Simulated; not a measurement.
# Charge state 0 of F_i (6-fold void) in K2TiF6 (P-3m1), part 2 of 2

Wanted: the geometry of F_i (6-fold void) at charge 0 in K2TiF6 (P-3m1), and the states that it brings. We take a cell of 54 host atoms with 1 F put in.

Plane-wave PAW DFT, PBEsol; relaxation and single points of a defect supercell.

So far: Starting point; Relaxing the atoms, PBEsol.

### Step 2. Relaxing the atoms, PBEsol (continued)

Level of this step: plane-wave PAW DFT, PBEsol; relaxation of all atoms of a defect supercell.

Relaxation path (22 of 23):

| step | energy less that of the first step (eV) | largest force component (eV/Å) |
| --- | --- | --- |
| 1 | 0.0000 | 2.4842 |
| 2 | -1.7210 | 0.8844 |
| 3 | -2.2222 | 0.4952 |
| 4 | -2.3828 | 0.3257 |
| 5 | -2.4316 | 0.3257 |
| 6 | -2.5299 | 0.4630 |
| 7 | -2.6193 | 0.3206 |
| 8 | -2.6747 | 0.3557 |
| 9 | -2.7805 | 0.3947 |
| 10 | -2.8867 | 0.1465 |
| 11 | -2.9881 | 0.2039 |
| 13 | -3.0521 | 0.7340 |
| 14 | -3.0941 | 0.0975 |
| 15 | -3.1194 | 0.0997 |
| 16 | -3.1320 | 0.1918 |
| 17 | -3.1393 | 0.1371 |
| 18 | -3.1444 | 0.0977 |
| 19 | -3.1471 | 0.0080 |
| 20 | -3.1471 | 0.0081 |
| 21 | -3.1473 | 0.0256 |
| 22 | -3.1474 | 0.0133 |
| 23 | -3.1474 | 0.0133 |

The atoms that moved most (Å, from the sites as typed, ahead of the random displacement, the mean shift of all atoms taken out):

| atom | dx | dy | dz | length |
| --- | --- | --- | --- | --- |
| F55 | -0.466 | -1.251 | 0.815 | 1.564 |
| F18 | 0.972 | -0.156 | 0.987 | 1.394 |
| F52 | -0.020 | 0.535 | 0.358 | 0.644 |
| K1 | 0.160 | 0.005 | -0.190 | 0.249 |
| F24 | -0.135 | 0.046 | -0.202 | 0.247 |
| K33 | -0.081 | -0.132 | 0.111 | 0.191 |
| F37 | 0.029 | 0.136 | 0.110 | 0.178 |
| F46 | -0.071 | 0.083 | -0.136 | 0.175 |

The largest force component ends at 0.0133 eV/Å, within the tolerance of 0.02 eV/Å. The energy fell by 3.15 eV, counted from the randomly displaced start.

Neighbours of F55 at the end:

| atom | distance (Å) |
| --- | --- |
| Ti34 | 1.980 |
| F18 | 2.090 |
| F13 | 2.389 |
| F24 | 2.558 |
| K3 | 2.573 |
| F51 | 2.669 |
| F10 | 2.720 |
| K6 | 2.739 |
| F25 | 2.794 |

### Step 3. Single point on the relaxed structure

Defect states can disperse in a cell of this size, so the energy is taken again at a 2×2×2 shifted mesh, on the relaxed structure. This run also reports how far each state near the gap is spread, and the spin density at the nuclei.

The sampling is now a 2×2×2 shifted mesh.

The input, q0_M1.point/input.yaml:

```yaml
crystal:
  checkpoint: "../q0_M1.relax.run"
  host: checkpoint
basis:
  ecutwfc: 420
  xc_grid: 2
hamiltonian:
  xc: pbesol
kpoints:
  mp_grid: { grid: [2, 2, 2], shift: [0.5, 0.5, 0.5] }
magnetization:
  spin_polarized: true
  initial_magnetization: 1
  spin_locking: { lock_magnetization: hard }
scf:
  occupations: { method: fermi_dirac, width: 0.01 }
  max_iter: 100
output:
  forces: true
  eigenvalues: true
  charged_corrections:
    epsilon: [2.35, 2.35, 2.3]
    static_epsilon: [9.46, 9.46, 10.69]
    defect_position: [0.0, 1.0, 0.25]
  eigenstates: { localisation: true }
  populations: true
  efg: {}
checkpoint:
  read: "../q0_M1.relax.run"
  write: "../q0_M1.point.run"
  compress: false
  write_wavefunctions: false
  write_every: 100000
```

On the command line:

```bash
dft run input.yaml --threads 4 --pin off --max-ram 7536MiB --backend cpu --events-out ev --progress --plain --runs-dir out
```

Numbers of over 12 decimals in the logs are rounded to 6 here.

The program printed:

```text
[...]
crystal.checkpoint: the structure is that of <dir>, a `relax` run, at its step 23: its result, under pbesol at a charge of 0 e; 55 atoms read, 0 with a starting moment; crystal.structure_sha256 for this input is
[...]
Crystal: 55 atoms, lattice volume = 785.695 Å³
Basis set: ecut = 420 eV, 15427 PW (Γ), exchange–correlation on 144×144×128 points (8 copies of the dense FFT grid, shifted against one another)
Bands: 275, of which v1, the nominal top of the filled ones, is band 220 counted from 1 (219 counted from 0)
Symmetry: 1 space group operations
[...]
k-points: 4 of 8 (time reversal used)
[...]
Starting moments: Σ|m| = 1 μB on 55 of 55 sites; this step starts from the density that it was given
[...]
SCF iter   5: F=-62724.539034 eV  HF=-62724.539034 eV  |F-HF|=4.51e-9  |Δ(HF+E_count)|=   3.09e-8  Δρ=1.14e-6 (↑1.14e-6 ↓8.63e-7)  dr2=2.72e-8  dr2_m=1.64e-9  M=1.000 μB ∫|m|=1.131 μB  ethr=2.28e-11  ⟨swp⟩=5.5  Hψ=7182  notcnv=0
SCF 1 converged in 5 iterations: F = -62724.539034 eV  dr2 = 2.72e-8
[...]
SCF converged after 5 iterations
Magnetization: 1.0000 μB (220.0000 up, 219.0000 down)
Absolute magnetization: 1.1321 μB (∫|ρ↑−ρ↓|, with the PAW one-centre terms)
[...]
Per-site moments (μB) at R_I (Å): [(-0.000349968, 1.052020), (-3.63652272984196e-5, 1.149161), (0.000284099, 1.061508), [... 52 left out ...]
Free energy (F): -62724.539034 eV
[...]
Internal energy: -62724.539034 eV  (E = F + TS)
E sigma→0 (E₀):  -62724.539034 eV
Fermi energy:    2.426755 (↑ 4.352413, ↓ 2.398123) eV
[...]
--- Forces (eV/Å), atoms counted from 1 ---
  atom   1  K     -0.00345744     0.00213270     0.00032758
  atom   2  K     -0.00191690    -0.00216092     0.00134147
  [... 2 atoms left out ...]
  atom   5  K     -0.00020091    -0.00101968    -0.00067993
  [... 1 atom left out ...]
  atom   7  Ti    -0.00442533     0.00247669    -0.00161054
  [... 2 atoms left out ...]
  atom  10  F      0.00704916     0.00539372    -0.00338190
  [... 2 atoms left out ...]
  atom  13  F      0.00037003     0.00075942     0.00382552
  [... 4 atoms left out ...]
  atom  18  F      0.00272211    -0.00223056    -0.00043300
  atom  19  F      0.00096713     0.00284520     0.00392713
  [... 4 atoms left out ...]
  atom  24  F      0.00107540    -0.00085935    -0.00044461
  atom  25  F      0.00381724    -0.00313749     0.00164712
  [... 8 atoms left out ...]
  atom  34  Ti     0.00548096    -0.00579635    -0.00999191
  [... 20 atoms left out ...]
  atom  55  F     -0.00357569    -0.00476976    -0.00615558
  max |Σ_I F_I| component: 1.97e-5 eV/Å
--- PAW observables at the nuclei: V_zz in 10²¹ V/m², potentials from the cell's mean, atoms counted from 1 ---
  [... 8 lines on atoms farther from the defect left out ...]
  atom   5  K  V_zz =    -0.388585   η = 0.4225   by run symmetry: allowed
            electrostatic potential = -2064.798397 V   contact ρ = 34664.647185 e/Å³   contact ρ_s (e/Å³): all electrons +0.000226, valence +0.000252
  [... 2 lines on atoms farther from the defect left out ...]
  atom   7  Ti V_zz =    +1.954636   η = 0.1916   by run symmetry: allowed
[...]
atom  10  F  V_zz =    +3.959266   η = 0.3300   by run symmetry: allowed
[...]
atom  13  F  V_zz =    +5.701699   η = 0.1309   by run symmetry: allowed
[...]
atom  18  F  V_zz =   +13.142128   η = 0.6390   by run symmetry: allowed
[...]
atom  19  F  V_zz =    +4.207286   η = 0.3068   by run symmetry: allowed
[...]
atom  24  F  V_zz =    +3.759497   η = 0.2076   by run symmetry: allowed
[...]
atom  25  F  V_zz =    +4.121001   η = 0.3333   by run symmetry: allowed
[...]
atom  34  Ti V_zz =    -1.987937   η = 0.8643   by run symmetry: allowed
[...]
atom  55  F  V_zz =    -9.136170   η = 0.8538   by run symmetry: allowed
[...]
--- Band table (eV; the first three rows and the last of 8) ---
[...]
[... further k-points left out ...]
--- Löwdin populations: 55 sites ---
  site symbol       q [e]    m [muB]
     0      K      8.1789    -0.0008
     1      K      8.1776    -0.0002
  [... 2 atoms left out ...]
     4      K      8.1756    -0.0000
  [... 1 atom left out ...]
     6     Ti     10.4578    -0.0013
  [... 2 atoms left out ...]
     9      F      7.4788    -0.0008
  [... 2 atoms left out ...]
    12      F      7.4756     0.0481
  [... 4 atoms left out ...]
    17      F      7.3188     0.3696
    18      F      7.4970     0.0015
  [... 4 atoms left out ...]
    23      F      7.4849     0.0152
    24      F      7.4921     0.0002
  [... 8 atoms left out ...]
    33     Ti     10.4489    -0.0281
  [... 20 atoms left out ...]
    54      F      7.3848     0.2761
  spilling = 0.002949 (of n_electrons = 439.000000)
```

Run time: 2 min. Hardware: 4 threads of Arm Neoverse V1, shared host; peak memory 4.3 GiB.

Under PBEsol at a 2×2×2 shifted mesh the largest force component on this structure is 0.01 eV/Å.

States next to the filling edge at the first k-point, on the run's own zero (eigenstates.tsv). The participation number counts the atoms that a state is spread over, of 55; bands count from 0.

| spin | band | energy (eV) | occupation | participation | largest share on | share |
| --- | --- | --- | --- | --- | --- | --- |
| down | 213 | 1.629 | 1.00 | 29.4 | F26 | 0.07 |
| down | 214 | 1.658 | 1.00 | 28.5 | F48 | 0.06 |
| down | 215 | 1.671 | 1.00 | 26.8 | F15 | 0.06 |
| down | 216 | 1.696 | 1.00 | 14.0 | F25 | 0.13 |
| down | 217 | 1.851 | 1.00 | 4.5 | F13 | 0.33 |
| down | 218 | 1.942 | 1.00 | 6.2 | F52 | 0.27 |
| down | 219 | 2.854 | 0.00 | 3.9 | F18 | 0.35 |
| down | 220 | 6.707 | 0.00 | 3.0 | Ti34 | 0.56 |
| down | 221 | 6.714 | 0.00 | 4.7 | Ti34 | 0.42 |
| down | 222 | 6.720 | 0.00 | 5.4 | Ti8 | 0.35 |
| down | 223 | 6.725 | 0.00 | 5.4 | Ti8 | 0.35 |
| up | 214 | 1.627 | 1.00 | 25.6 | F49 | 0.08 |
| up | 215 | 1.644 | 1.00 | 23.3 | F24 | 0.10 |
| up | 216 | 1.658 | 1.00 | 29.3 | F37 | 0.08 |
| up | 217 | 1.673 | 1.00 | 25.4 | F45 | 0.07 |
| up | 218 | 1.705 | 1.00 | 15.4 | F13 | 0.11 |
| up | 219 | 2.000 | 1.00 | 6.1 | F46 | 0.21 |
| up | 220 | 6.711 | 0.00 | 3.4 | Ti34 | 0.52 |
| up | 221 | 6.717 | 0.00 | 6.2 | Ti34 | 0.34 |
| up | 222 | 6.720 | 0.00 | 6.1 | Ti8 | 0.32 |
| up | 223 | 6.725 | 0.00 | 6.2 | Ti8 | 0.32 |
| up | 224 | 6.740 | 0.00 | 5.6 | Ti9 | 0.29 |

Under PBEsol at the first k-point of a 2×2×2 shifted mesh, the highest filled state is spin up, spread over 6 of 55 atoms, and the lowest empty one, 0.85 eV above it, is spin down, spread over 4 of 55 atoms.

Valence electrons by atom (Löwdin), nearest atoms first, with the excess over far atoms of the same element, which can also hold differences between inequivalent host sites (the log counts sites from 0):

| atom | distance from the centre (Å) | electrons | excess |
| --- | --- | --- | --- |
| F55 | 1.57 | 7.385 | -0.109 |
| F19 | 1.96 | 7.497 | 0.003 |
| F10 | 1.97 | 7.479 | -0.015 |
| F25 | 2.00 | 7.492 | -0.002 |
| F13 | 2.11 | 7.476 | -0.018 |
| F24 | 2.21 | 7.485 | -0.009 |
| Ti34 | 2.28 | 10.449 | -0.010 |
| Ti7 | 2.36 | 10.458 | -0.001 |

The largest moments in the atoms' spheres: F18 0.35, F55 0.26, F52 0.25, F13 0.05, F46 0.04, F24 0.01 μB.

Isotropic hyperfine couplings from the contact spin densities (Fermi contact term with core polarisation, no dipolar part), the largest:

| atom | isotope | distance from the centre (Å) | contact spin density (e/Å³) | A (MHz) |
| --- | --- | --- | --- | --- |
| F55 | 19F | 1.57 | 0.0997 | 62.1 |
| F52 | 19F | 3.96 | 0.0959 | 59.8 |
| F18 | 19F | 3.00 | 0.0633 | 39.4 |
| F24 | 19F | 2.21 | 0.0186 | 11.6 |
| F37 | 19F | 3.64 | 0.0166 | 10.3 |
| F13 | 19F | 2.11 | 0.00796 | 5.0 |
| F46 | 19F | 3.62 | 0.00680 | 4.2 |
| Ti34 | 47Ti | 2.28 | -0.102 | 3.8 |
| F51 | 19F | 3.66 | -0.00564 | -3.5 |
| F10 | 19F | 1.97 | -0.00561 | -3.5 |

### Step 4. A twin run

The same structure is run with another model, to see what that does to the forces and levels; the change is named below.

The input, q0_M1.try0/input.yaml:

```yaml
crystal:
  lattice:
    - [8.56710139, 4.94621829, 0.0]
    - [-8.56710139, 4.94621829, 0.0]
    - [0.0, 0.0, 9.27079575]
  atoms:
    - { symbol: K, position: [0.00959478, 0.65718216, 0.32973316] }
    - { symbol: K, position: [0.33315491, 0.33440222, 0.34781638] }
[... 1 atom line left out ...]
    - { symbol: K, position: [-0.00022837, 0.33071805, 0.1457008] }
    - { symbol: K, position: [0.33261078, 0.00352427, 0.14616581] }
[... 1 atom line left out ...]
    - { symbol: Ti, position: [0.00176334, 0.00338972, -0.00462448] }
[... 2 atom lines left out ...]
    - { symbol: F, position: [0.15191681, -0.00769679, 0.38302821] }
[... 2 atom lines left out ...]
    - { symbol: F, position: [0.01026909, 0.17039212, 0.39362194] }
[... 4 atom lines left out ...]
    - { symbol: F, position: [0.88368654, 0.76987265, 0.49408837] }
    - { symbol: F, position: [0.14811262, 0.1595623, 0.11685568] }
[... 4 atom lines left out ...]
    - { symbol: F, position: [0.83950612, 0.01191732, 0.09120788] }
    - { symbol: F, position: [-0.00426734, 0.84459647, 0.10944248] }
[... 8 atom lines left out ...]
    - { symbol: Ti, position: [0.00011412, -0.00043328, 0.49569347] }
[... 20 atom lines left out ...]
    - { symbol: F, position: [-0.15391228, -0.09983673, 0.33824096] }
  host:
    repeats: [1, 1, 2]
    atoms:
      - { symbol: K, position: [0.0, 0.66666667, 0.69981213] }
      - { symbol: K, position: [0.33333333, 0.33333333, 0.69981213] }
      # ... 25 more atoms of the perfect host
basis:
  ecutwfc: 420
  xc_grid: 2
hamiltonian:
  xc: pbesol
  hubbard: { sites: [{ species: Ti, l: d, u_eff: 3.0 }], double_counting: fll }
kpoints:
  mp_grid: { grid: [1, 1, 1], shift: [0.25, 0.25, 0.25] }
magnetization:
  spin_polarized: true
  initial_magnetization: 1
  spin_locking: { lock_magnetization: hard }
scf:
  occupations: { method: fixed }
  convergence: { dr2_threshold: 1.0e-06 }
  n_extra_bands: 16
  max_iter: 100
output:
  forces: true
  eigenvalues: true
  charged_corrections:
    epsilon: [2.35, 2.35, 2.3]
    static_epsilon: [9.46, 9.46, 10.69]
    defect_position: [0.0, 1.0, 0.25]
```

The program printed:

```text
[...]
Warning: the band count 236 (scf.n_extra_bands) hosts the net moment |M| = 1.0000 μB (N_el = 439) but caps the reachable moment at 2·n_bands − N_el = 33.0000 μB, below the 275 bands that the automatic rule leaves for it — a moment growing past the seed, or [...]
Warning: scf.convergence.dr2_threshold = 1e-6 eV is looser than this run's default, which is 1e-7 eV or tighter. The error in the forces grows as the threshold's square root, so leave the key out unless less accurate forces are enough
K: projections on atomic orbitals take those of the free atom [Ne] 3s2 3p6 4s1, of charge +0.00 (hamiltonian.pseudopotentials.projection_atoms); the dataset's partial waves leave at most 2.3e-7 of an orbital's norm unspanned inside its sphere
Ti: projections on atomic orbitals take those of the free atom [Ne] 3s2 3p6 3d2 4s2, of charge +0.00 (hamiltonian.pseudopotentials.projection_atoms); the dataset's partial waves leave at most 4.1e-7 of an orbital's norm unspanned inside its sphere
F: projections on atomic orbitals take those of the free atom [He] 2s2 2p5, of charge +0.00 (hamiltonian.pseudopotentials.projection_atoms); the dataset's partial waves leave at most 1.6e-8 of an orbital's norm unspanned inside its sphere
[...]
Crystal: 55 atoms, lattice volume = 785.695 Å³
Basis set: ecut = 420 eV, 15427 PW (Γ), exchange–correlation on 144×144×128 points (8 copies of the dense FFT grid, shifted against one another)
Bands: 236, of which v1, the nominal top of the filled ones, is band 220 counted from 1 (219 counted from 0)
Symmetry: 1 space group operations
[...]
k-points: 1
[...]
Starting moments: Σ|m| = 1 μB on 55 of 55 sites
[...]
SCF iter   1: F=—  HF=-62747.511009 eV  |F-HF|=—  |Δ(HF+E_count)|=         —  Δρ=7.39e-2 (↑7.39e-2 ↓6.98e-2)  dr2=1.66e2  dr2_m=2.93e-1  M=1.000 μB ∫|m|=1.051 μB  β_m=0.30  ethr=3.10e-3  ⟨swp⟩=4.0  Hψ=1828  notcnv=0  defer=12
[...]
SCF iter  17: F=-62709.875593 eV  HF=-62709.875593 eV  |F-HF|=9.03e-8  |Δ(HF+E_count)|=   4.22e-8  Δρ=3.67e-6 (↑2.42e-6 ↓3.67e-6)  dr2=2.47e-7  dr2_m=9.71e-9  M=1.000 μB ∫|m|=1.133 μB  ethr=2.28e-10  ⟨swp⟩=9.5  Hψ=2026  notcnv=0
SCF 1 converged in 17 iterations: F = -62709.875593 eV  dr2 = 2.47e-7
[...]
SCF converged after 17 iterations
Stability checked in part: among states of this total moment the steps that led to this state did not find it unstable. No probe was made; neither looks for a lower state of another moment (fixed_total_moment; see scf.lower_state_search)
Magnetization: 1.0000 μB (220.0000 up, 219.0000 down)
Absolute magnetization: 1.1341 μB (∫|ρ↑−ρ↓|, with the PAW one-centre terms)
[...]
Per-site moments (μB) at R_I (Å): [(-0.000351926, 1.052020), (-4.286534424928699e-5, 1.149161), (0.000278423, 1.061508), [... 52 left out ...]
Free energy (F): -62709.875593 eV
[...]
Internal energy: -62709.875593 eV  (E = F + TS)
E sigma→0 (E₀):  -62709.875593 eV
Fermi energy:    2.052527 (↑ 2.052527, ↓ 1.990008) eV
[...]
--- Forces (eV/Å), atoms counted from 1 ---
  atom   1  K     -0.00457120     0.00183857    -0.01187241
  atom   2  K     -0.00134931    -0.00151496    -0.01106588
  [... 2 atoms left out ...]
  atom   5  K     -0.00054194    -0.00142419     0.00938756
  [... 1 atom left out ...]
  atom   7  Ti    -0.00133413    -0.00197397    -0.00171114
  [... 2 atoms left out ...]
  atom  10  F      0.11533256     0.06953614    -0.07591634
  [... 2 atoms left out ...]
  atom  13  F     -0.08809689     0.05540407    -0.05039091
  [... 4 atoms left out ...]
  atom  18  F      0.05069062    -0.08729585    -0.00150529
  atom  19  F     -0.00527662     0.11100493     0.06961131
  [... 4 atoms left out ...]
  atom  24  F     -0.10663858    -0.05449682     0.04708359
  atom  25  F      0.10241759    -0.06374968     0.06716440
  [... 8 atoms left out ...]
  atom  34  Ti     0.02110191    -0.03183873    -0.00853655
  [... 20 atoms left out ...]
  atom  55  F     -0.02980361    -0.05521884    -0.06399424
  max |Σ_I F_I| component: 5.65e-5 eV/Å
--- Band table (eV) ---
[...]
Occupation matrices written to <dir>
```

Wall time 46 s (4 threads); peak memory 2.2 GiB.

The change under test: scf.convergence.dr2_threshold = 1e-06, scf.n_extra_bands = 16 and hamiltonian.hubbard. Keys that steer the run, such as step limits, occupations and the start, can differ too, as the input shows.

With another functional, other potentials or another cell content the total energies don't compare. The largest force component is 0.120 eV/Å, against 0.013 at the end of the first run.

From the caveats of place-levels on the PBEsol run of this state at a 2×2×2 shifted mesh, each cut to its opening words:

- charge 0 (1 μB): its alignment with the host at atomic sites is doubtful: a part of the defect, F at [0.8837, 0.7699, 0.4941], stands 3.00 Å off the defect's place or the [...]
- charge 0 (1 μB): its alignment with the host at atomic sites is doubtful: the cell is too small to show whether the defect's potential has decayed: take a larger one
- charge 0 (1 μB): its displacements don't fall off away from the defect: farther atoms stand 0.031 Å off the host's places
- charge 0 (1 μB): flagged: stability check not made

### Step 5. Summary of results

- charge: 0
- total moment: 1.00 μB, locked in the input
- energy gained in the first finished relaxation of this state as set up: 3.15 eV, from the start as set up
- largest displacement from the places given at the start: 1.56 Å
- neighbours of F55: Ti 1.98, F 2.09, F 2.39, F 2.56, K 2.57, F 2.67, F 2.72 Å
- highest filled state at the first k-point: spin up, spread over 6 of 55 atoms
- lowest empty state at the first k-point: 0.85 eV above it, spin down, spread over 4 of 55 atoms
- largest moment in an atom's sphere: 0.35 μB on F18
- largest contact hyperfine coupling: 62 MHz (19F, F55)

At charge 0 the cell relaxes by 3.15 eV from its start (a figure that depends in part on that start) in its first finished relaxation; after the last one (PBEsol) atoms stand up to 1.56 Å from the places given at the start; at the first k-point the highest filled state is spread over 6 of 55 atoms and the lowest empty one lies 0.85 eV above it. place-levels (PBEsol) holds charge 0 at 1 μB, and puts (+1/0) at 0.75 eV and (0/−1) at 1.66 eV above the valence top, with a gap of 5.01 eV. The energy fell by 3.147 eV from the randomly displaced start; against the sites as typed, F55 ends farthest off, by 1.56 Å, once the mean shift is taken out. F55 ends 1.57 Å from where it was put, so the defect's name tells the start alone. Limits: PBEsol makes the gap too small and tends to spread out bound carriers.

[Logs are printed without paths, hosts, clocks, repeated set-up lines and the standing remarks that a program may print on its own settings, such as how far it seeks lower states.]

[Hosts, paths, dates, database ids (printed as entryN), source tags and the programs' standing remarks are cut or masked in the printed files.]

[A defect's name tells the site on which it was built; relaxed atoms can leave that site.]

[For some hosts the program warned that the k-mesh of the response run may be too coarse for force constants and the static dielectric constant; such warnings are not shown here.]
